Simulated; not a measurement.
# The energy per atom of LiO (P6_3/mmc)

Wanted: LiO (P6_3/mmc) at rest, in the settings of the defect cells.

Calculated with an electronic-structure code; plane-wave PAW DFT, r2SCAN; relaxation of a reference phase for chemical potentials; PAW set soft_1.

## (1) The structure

The structure is hexagonal, space group P6_3/mmc (No. 194). Conventional cell: a = 3.103 Å, b = 3.103 Å, c = 7.570 Å, α = 90.00°, β = 90.00°, γ = 120.00°. Nearest to Li lie 6 O at 2.12 Å. Nearest to Li lie 6 O at 1.95 Å. O has 1 O at 1.54 Å and 6 Li at 1.95 to 2.12 Å nearest. Farther neighbours and most contacts between anions are not listed.

## (2) Reference phase

Lattice and positions are set free, within the symmetry that the program keeps.

Contents of r2scan/input.yaml:

```yaml
crystal:
  lattice:
    - [3.1026343, 0.0, 0.0]
    - [-1.5513172, 2.6869601, 0.0]
    - [0.0, 0.0, 7.5699295]
  atoms:
    - { symbol: Li, position: [0.0, 0.0, 0.0] }
    - { symbol: Li, position: [0.0, 0.0, 0.5] }
    - { symbol: Li, position: [0.33333333, 0.66666667, 0.25] }
    - { symbol: Li, position: [0.66666667, 0.33333333, 0.75] }
    - { symbol: O, position: [0.33333333, 0.66666667, 0.64856887] }
    - { symbol: O, position: [0.66666667, 0.33333333, 0.14856887] }
    - { symbol: O, position: [0.66666667, 0.33333333, 0.35143113] }
    - { symbol: O, position: [0.33333333, 0.66666667, 0.85143113] }
basis:
  ecutwfc: 500
  xc_grid: 2
hamiltonian:
  xc: r2scan
  pseudopotentials: { kind: paw, paw: { folder: soft_1 } }
kpoints:
  mp_grid: { grid: [10, 10, 4] }
scf:
  occupations: { method: fermi_dirac, width: 0.01 }
  max_iter: 150
output:
  forces: true
  stress: true
relax:
  f_tol: 0.01
  max_steps: 60
  cell: {}
checkpoint:
  write: "../r2scan.run"
  compress: false
  write_wavefunctions: false
  write_every: 100000
```

Run with:

```console
$ dft run input.yaml --threads 4 --pin off --max-ram 6594MiB --backend cpu --events-out ev --progress --plain --runs-dir out
```

Numbers of over 12 decimals in the logs are rounded to 6 here.

Output:

```text
[... repeated set-up lines and file paths are left out, and long positions are rounded to six places ...]
Engine: dft, aarch64-unknown-linux-gnu
Pseudopotentials: kind: paw
Pseudopotential: Li, paw, valence charge 3, recommended cutoff 500 eV (meta_gga), soft_1/Li.paw
Pseudopotential: O, paw, valence charge 6, recommended cutoff 500 eV (meta_gga), soft_1/O.paw
Functional definition: r2SCAN
  parameter k0 = 0.174
  parameter k1 = 0.065
  parameter a1 = 4.9479
  exchange = r2scan_x(k0 = k0, k1 = k1, a1 = a1)
  correlation = r2scan_c
Crystal: 8 atoms, lattice volume = 63.108 Å³
Basis set: ecut = 500 eV, 1587 PW (Γ), exchange–correlation on 48×48×120 points (8 copies of the dense FFT grid, shifted against one another)
Bands: 26, of which v1, the nominal top of the filled ones, is band 18 counted from 1 (17 counted from 0)
Symmetry: 24 space group operations
Space group: P63/mmc (ITA 194), of the structure as read, at distance tolerance 4.0e-5 Å
k-points: 42 of 400
Non-local potential: Li, projectors of the file, l = 0: 3, l = 1: 2, l = 2: 1
Non-local potential: O, projectors of the file, l = 0: 2, l = 1: 2, l = 2: 1
PAW form: soft (Blöchl's): semilocal exchange-correlation on the pseudo side does not see the compensation charge
PAW frozen core: O, regenerated for the run's functional (the file was generated under x = pbe(κ = 0.804, μ = 0.219515), c = pbe(β = 0.066725))
PAW one-centre angular grid: Li, 302 points (default); XC on 295 of its mesh's 2161 points in the sphere
PAW one-centre angular grid: O, 302 points (default); XC on 160 Gauss nodes
Initial density: superposition of atomic densities (chi_scale 0.1, normalization cell, long waves kept (reshape's long-wave potential 0.01 eV rms))
Initial wavefunctions: pseudopotential atomic-orbital guess
Functional: x = r2scan, c = r2scan; τ floored in thin density (d = 2e-4 eV/Å³)
SCF iter   1: F=—  HF=-3096.015959 eV  |F-HF|=—  |Δ(HF+E_count)|=         —  Δρ=1.17e-1  dr2=3.10e0  dr2_τ=2.21e-1  ethr=3.10e-3  ⟨swp⟩=5.8  Hψ=4666  notcnv=0
preconditioner: auto → Resta (q_TF=auto, 2.485 Å⁻¹)  ε∞=3.1  [insulator: Δε(μ)=2.967 eV  Ē_g=17.048 eV  σ=0.010 eV  W_gap=1.00  n_scr=22 (ndim 8)  ℏωp=24.7 eV  f_vac=0.000  D(μ)=0.00/eV (n_scr^D=0)  ε∞_Penn≈3.1]
SCF iter   2: F=—  HF=-3096.539494 eV  |F-HF|=—  |Δ(HF+E_count)|=   5.24e-1  Δρ=6.11e-2  dr2=8.77e-1  dr2_τ=2.41e-2  ethr=3.10e-3  ⟨swp⟩=3.0  Hψ=2211  notcnv=0  defer=141
SCF iter   3: F=—  HF=-3096.696074 eV  |F-HF|=—  |Δ(HF+E_count)|=   1.57e-1  Δρ=5.81e-3  dr2=1.24e-2  dr2_τ=2.25e-3  ethr=2.44e-3  ⟨swp⟩=2.2  Hψ=1733  notcnv=0  defer=57
automatic band count: iteration 3 solves 24 bands in place of 26: the levels show a gap, and the empty bands left out lie too high to hold charge; the band table lists the bands solved (type scf.n_extra_bands for more)
SCF iter   4: F=—  HF=-3096.701579 eV  |F-HF|=—  |Δ(HF+E_count)|=   5.51e-3  Δρ=1.77e-3  dr2=1.82e-3  dr2_τ=1.68e-4  ethr=3.44e-5  ⟨swp⟩=2.1  Hψ=1638  notcnv=0  defer=57
SCF iter   5: F=—  HF=-3096.701983 eV  |F-HF|=—  |Δ(HF+E_count)|=   4.03e-4  Δρ=5.37e-4  dr2=8.25e-5  dr2_τ=8.62e-6  ethr=5.05e-6  ⟨swp⟩=2.1  Hψ=1543  notcnv=0  defer=57
SCF iter   6: F=—  HF=-3096.702051 eV  |F-HF|=—  |Δ(HF+E_count)|=   6.84e-5  Δρ=3.62e-5  dr2=3.21e-7  dr2_τ=3.87e-8  ethr=2.29e-7  ⟨swp⟩=2.0  Hψ=1621  notcnv=0  defer=57
SCF iter   7: F=-3096.702052 eV  HF=-3096.702052 eV  |F-HF|=1.23e-8  |Δ(HF+E_count)|=   6.68e-7  Δρ=6.11e-6  dr2=2.01e-8  dr2_τ=1.48e-9  ethr=2.78e-10  ⟨swp⟩=4.0  Hψ=2873  notcnv=0
SCF 1 converged in 7 iterations: F = -3096.702052 eV  dr2 = 2.01e-8
  greatest PAW one-centre occupation: 0.999 electrons in one spin orbital (limit 2), on the Li atom at site 3 (counted from 0), in its partial waves of l = 0
relax step   1: F+E_penalty+E_count = -3096.70205176 eV  Δ(F+E_penalty+E_count) = +0.000e0 eV  max|allowed force component| = 2.003e-1 eV/Å  Δτ_max = 0.0000 Å  P = +0.235 GPa  Ω = 63.108 Å³  (7 SCF iters, dr2 threshold 1.00e-7 eV, accepted)
[... the SCF cycles and remarks between the steps are left out from here to the last step ...]
relax step   2: F+E_penalty+E_count = -3096.70392847 eV  Δ(F+E_penalty+E_count) = -1.877e-3 eV  max|allowed force component| = 1.153e-1 eV/Å  Δτ_max = 0.0029 Å  P = +0.154 GPa  Ω = 63.308 Å³  energy of the carried Pulay correction = -1.257e-4 eV  (4 SCF iters, dr2 threshold 8.00e-7 eV, accepted)
relax step   3: F+E_penalty+E_count = -3096.70478384 eV  Δ(F+E_penalty+E_count) = -8.554e-4 eV  max|allowed force component| = 4.993e-3 eV/Å  Δτ_max = 0.0036 Å  P = +0.025 GPa  Ω = 63.602 Å³  energy of the carried Pulay correction = -3.102e-4 eV  (4 SCF iters, dr2 threshold 8.00e-7 eV, accepted)
relax step   4: F+E_penalty+E_count = -3096.70477813 eV  Δ(F+E_penalty+E_count) = +5.705e-6 eV  max|allowed force component| = 2.113e-4 eV/Å  Δτ_max = 0.0001 Å  P = -0.001 GPa  Ω = 63.617 Å³  energy of the carried Pulay correction = -3.192e-4 eV  (4 SCF iters, dr2 threshold 1.56e-8 eV, accepted)
Initial wavefunctions: pseudopotential atomic-orbital guess (no wavefunctions were taken with the density)
iter 1 solved again at ethr=2.06e-8 eV; its pass at ethr=3.10e-3 eV (dr2=7.42e-6 eV) is discarded
SCF iter   1: F=—  HF=-3096.705123 eV  |F-HF|=—  |Δ(HF+E_count)|=         —  Δρ=3.63e-5  dr2=5.99e-8  dr2_τ=2.17e-7  ethr=2.06e-8  ⟨swp⟩=3.0  Hψ=7590  notcnv=0
SCF iter   2: F=—  HF=-3096.705126 eV  |F-HF|=—  |Δ(HF+E_count)|=   2.57e-6  Δρ=1.88e-5  dr2=1.79e-8  dr2_τ=5.41e-8  ethr=1.66e-10  ⟨swp⟩=2.3  Hψ=1574  notcnv=0
SCF iter   3: F=—  HF=-3096.705126 eV  |F-HF|=—  |Δ(HF+E_count)|=   3.28e-7  Δρ=1.69e-6  dr2=1.09e-9  dr2_τ=1.95e-10  ethr=4.98e-11  ⟨swp⟩=2.0  Hψ=1677  notcnv=0
SCF iter   4: F=—  HF=-3096.705126 eV  |F-HF|=—  |Δ(HF+E_count)|=  3.29e-10  Δρ=5.08e-7  dr2=8.79e-11  dr2_τ=2.86e-11  ethr=3.02e-12  ⟨swp⟩=2.4  Hψ=1486  notcnv=0
SCF iter   5: F=-3096.705126 eV  HF=-3096.705126 eV  |F-HF|=1.73e-11  |Δ(HF+E_count)|=  1.26e-10  Δρ=2.65e-7  dr2=3.04e-11  dr2_τ=4.44e-12  ethr=1.00e-12  ⟨swp⟩=4.0  Hψ=3004  notcnv=0
SCF 5 converged in 5 iterations: F = -3096.705126 eV  dr2 = 3.04e-11
relax step   5: F+E_penalty+E_count = -3096.70512595 eV  Δ(F+E_penalty+E_count) = -3.478e-4 eV  max|allowed force component| = 8.971e-5 eV/Å  Δτ_max = 0.0000 Å  P = -0.004 GPa  Ω = 63.617 Å³  stress off target by 4.17e-2 GPa  SCF on the basis re-selected at this cell (its energy is not comparable with the rows above)  (5 SCF iters)
basis re-selected at this cell: Δ(F+E_penalty+E_count) = -3.478e-4 eV, ΔP = -0.003 GPa vs the last step (what re-selecting the basis moved, of the pressure what is left beyond the Pulay correction that the steps carried, after the strain that the cell walked [...]
SCF converged after 5 iterations
Free energy (F): -3096.705126 eV
Harris-Foulkes:  -3096.705126 eV  (|F-HF|=1.73e-11)
Internal energy: -3096.705126 eV  (E = F + TS)
E sigma→0 (E₀):  -3096.705126 eV
Fermi energy:    5.680502 eV
--- Per-component energies (eV) ---
  E_band       = -425.390905
  E_kinetic    = 746.873018
  E_local      = -1832.522887  (includes V_loc(G=0)·N_el)
  E_nonlocal   = 130.010328
  E_hartree    = 611.387108
  E_xc         = -321.762019
  E_vxc        = -464.194086  (∫ρ·V_xc dr)
  E_paw        = -755.543738  (= ΣΔE_a)
  E_vpaw       = -258.721041  (= ΣTr[D̂ρ^β])
  E_aug_tail   = 0.001700  (compensation charges beyond the density's cutoff)
  E_vtau       = 30.388068  (kinetic-family band-sum trace: ∫τ·v_τ [+ j·A + Jᵃ·Aᵃ] dr)
  E_ewald      = -1675.020872
  E_core_change = -0.127765  (= ΣΔE_core)
  E_smearing   = -0.000000  (= −TS)
  E_closure    = -0.000000  (closes the sum)
  Σ components = -3096.705126   (vs F -3096.705126, Δ=0.00e0)
--- Forces (eV/Å), atoms counted from 1 ---
  atom   1  Li    -0.00000000     0.00000000    -0.00000000
  atom   2  Li    -0.00000000    -0.00000000     0.00000000
  atom   3  Li    -0.00000000    -0.00000000     0.00000000
  atom   4  Li     0.00000000     0.00000000    -0.00000000
  atom   5  O     -0.00000000    -0.00000000    -0.00008971
  atom   6  O      0.00000000     0.00000000    -0.00008971
  atom   7  O      0.00000000     0.00000000     0.00008971
  atom   8  O     -0.00000000    -0.00000000     0.00008971
  max |Σ_I F_I| component: 3.87e-17 eV/Å
--- Stress (GPa, compression-positive) ---
       -0.026310      -0.000000      -0.000000
       -0.000000      -0.026310      -0.000000
       -0.000000      -0.000000       0.041676
  P = ⅓ Tr σ = -0.0036 GPa (-0.036 kbar)
--- Relaxed structure (4 steps of the walk, 4 accepted, 1 SCFs on fresh bases) ---
  F+E_penalty+E_count = -3096.70512595 eV   max|allowed force component| = 8.971e-5 eV/Å   (the final SCF, on the basis selected at the relaxed cell)
  cell:  # Å, volume = 63.6170 Å³
    - [3.110954, 2.8944917187035164e-8, 0]
    - [-1.555477, 2.694165, 0]
    - [0, 0, 7.590234]
  atoms:
    - { symbol: Li, position: [0, 0, 0] }
    - { symbol: Li, position: [0, 0, 0.5] }
    - { symbol: Li, position: [0.333333, 0.666667, 0.25] }
    - { symbol: Li, position: [0.666667, 0.333333, 0.75] }
    - { symbol: O, position: [0.333333, 0.666667, 0.649448] }
    - { symbol: O, position: [0.666667, 0.333333, 0.149448] }
    - { symbol: O, position: [0.666667, 0.333333, 0.350552] }
    - { symbol: O, position: [0.333333, 0.666667, 0.850552] }
```

The job ended after 6.4 s (4 threads of Arm Neoverse V2, shared host; peak memory 0.41 GiB).

Step by step:

| step | energy less that of the first step (eV) | largest force component (eV/Å) | pressure (GPa) | volume (Å³) |
| --- | --- | --- | --- | --- |
| 1 | 0.0000 | 0.2003 | 0.23 | 63.11 |
| 2 | -0.0019 | 0.1153 | 0.15 | 63.31 |
| 3 | -0.0027 | 0.0050 | 0.02 | 63.60 |
| 4 | -0.0027 | 0.0002 | 0.00 | 63.62 |
| 5* | -0.0031 | 0.0001 | 0.00 | 63.62 |

Relaxation steps marked * repeat the geometry before them on a plane-wave basis chosen anew for their cell, so energy and pressure can jump there.

Forces are held to the 24 operations that the run works with; a distortion that breaks them can't arise in this run.

```
conventional cell, symmetrised  before  after  change
                         a (Å)   3.103  3.111  +0.3 %
                         b (Å)   3.103  3.111  +0.3 %
                         c (Å)   7.570  7.590  +0.3 %
              volume (Å³/atom)    7.89   7.95  +0.8 %
```

Final coordinates:

```xyz
8
Lattice="3.1110 0.0000 0.0000 -1.5555 2.6942 0.0000 0.0000 0.0000 7.5902" Properties=species:S:1:pos:R:3 pbc="T T T"
Li    0.0000    0.0000    0.0000
Li    0.0000    0.0000    3.7951
Li    0.0000    1.7961    1.8976
Li    1.5555    0.8981    5.6927
O     0.0000    1.7961    4.9295
O     1.5555    0.8981    1.1343
O     1.5555    0.8981    2.6608
O     0.0000    1.7961    6.4559
```

This step gave:

- energy per atom on the program's zero: -387.0881 eV

The relaxation ends with a largest force component of 9.0e-5 eV/Å and a pressure of 0.00 GPa.

## (3) Outcome

```yaml
formation_energy_from_li_bcc_and_o_o2_molecule: -1.527 eV/atom
volume_per_atom_start_and_end: 7.89 and 7.95 Å³
cell_vectors_at_the_end_lengths: 3.111, 3.111, 7.590 Å
```

**Reading.** The cell grew by 0.8 % in volume. From the first step to the last the energy fell by 0.003 eV, across changes of basis, and the largest move was 0.007 Å (O5 and 3 other atoms alike). The energy per atom is on the program's own zero and has a meaning only in differences between runs alike.

[Logs are printed without paths, hosts, clocks, repeated set-up lines and the standing remarks that a program may print on its own settings, such as how far it seeks lower states.]

[Elemental Th, Pa, Ac and Ra were run at their measured lattice, without relaxation.]

[Hosts, paths, dates, database ids (printed as entryN), source tags and the programs' standing remarks are cut or masked in the printed files.]
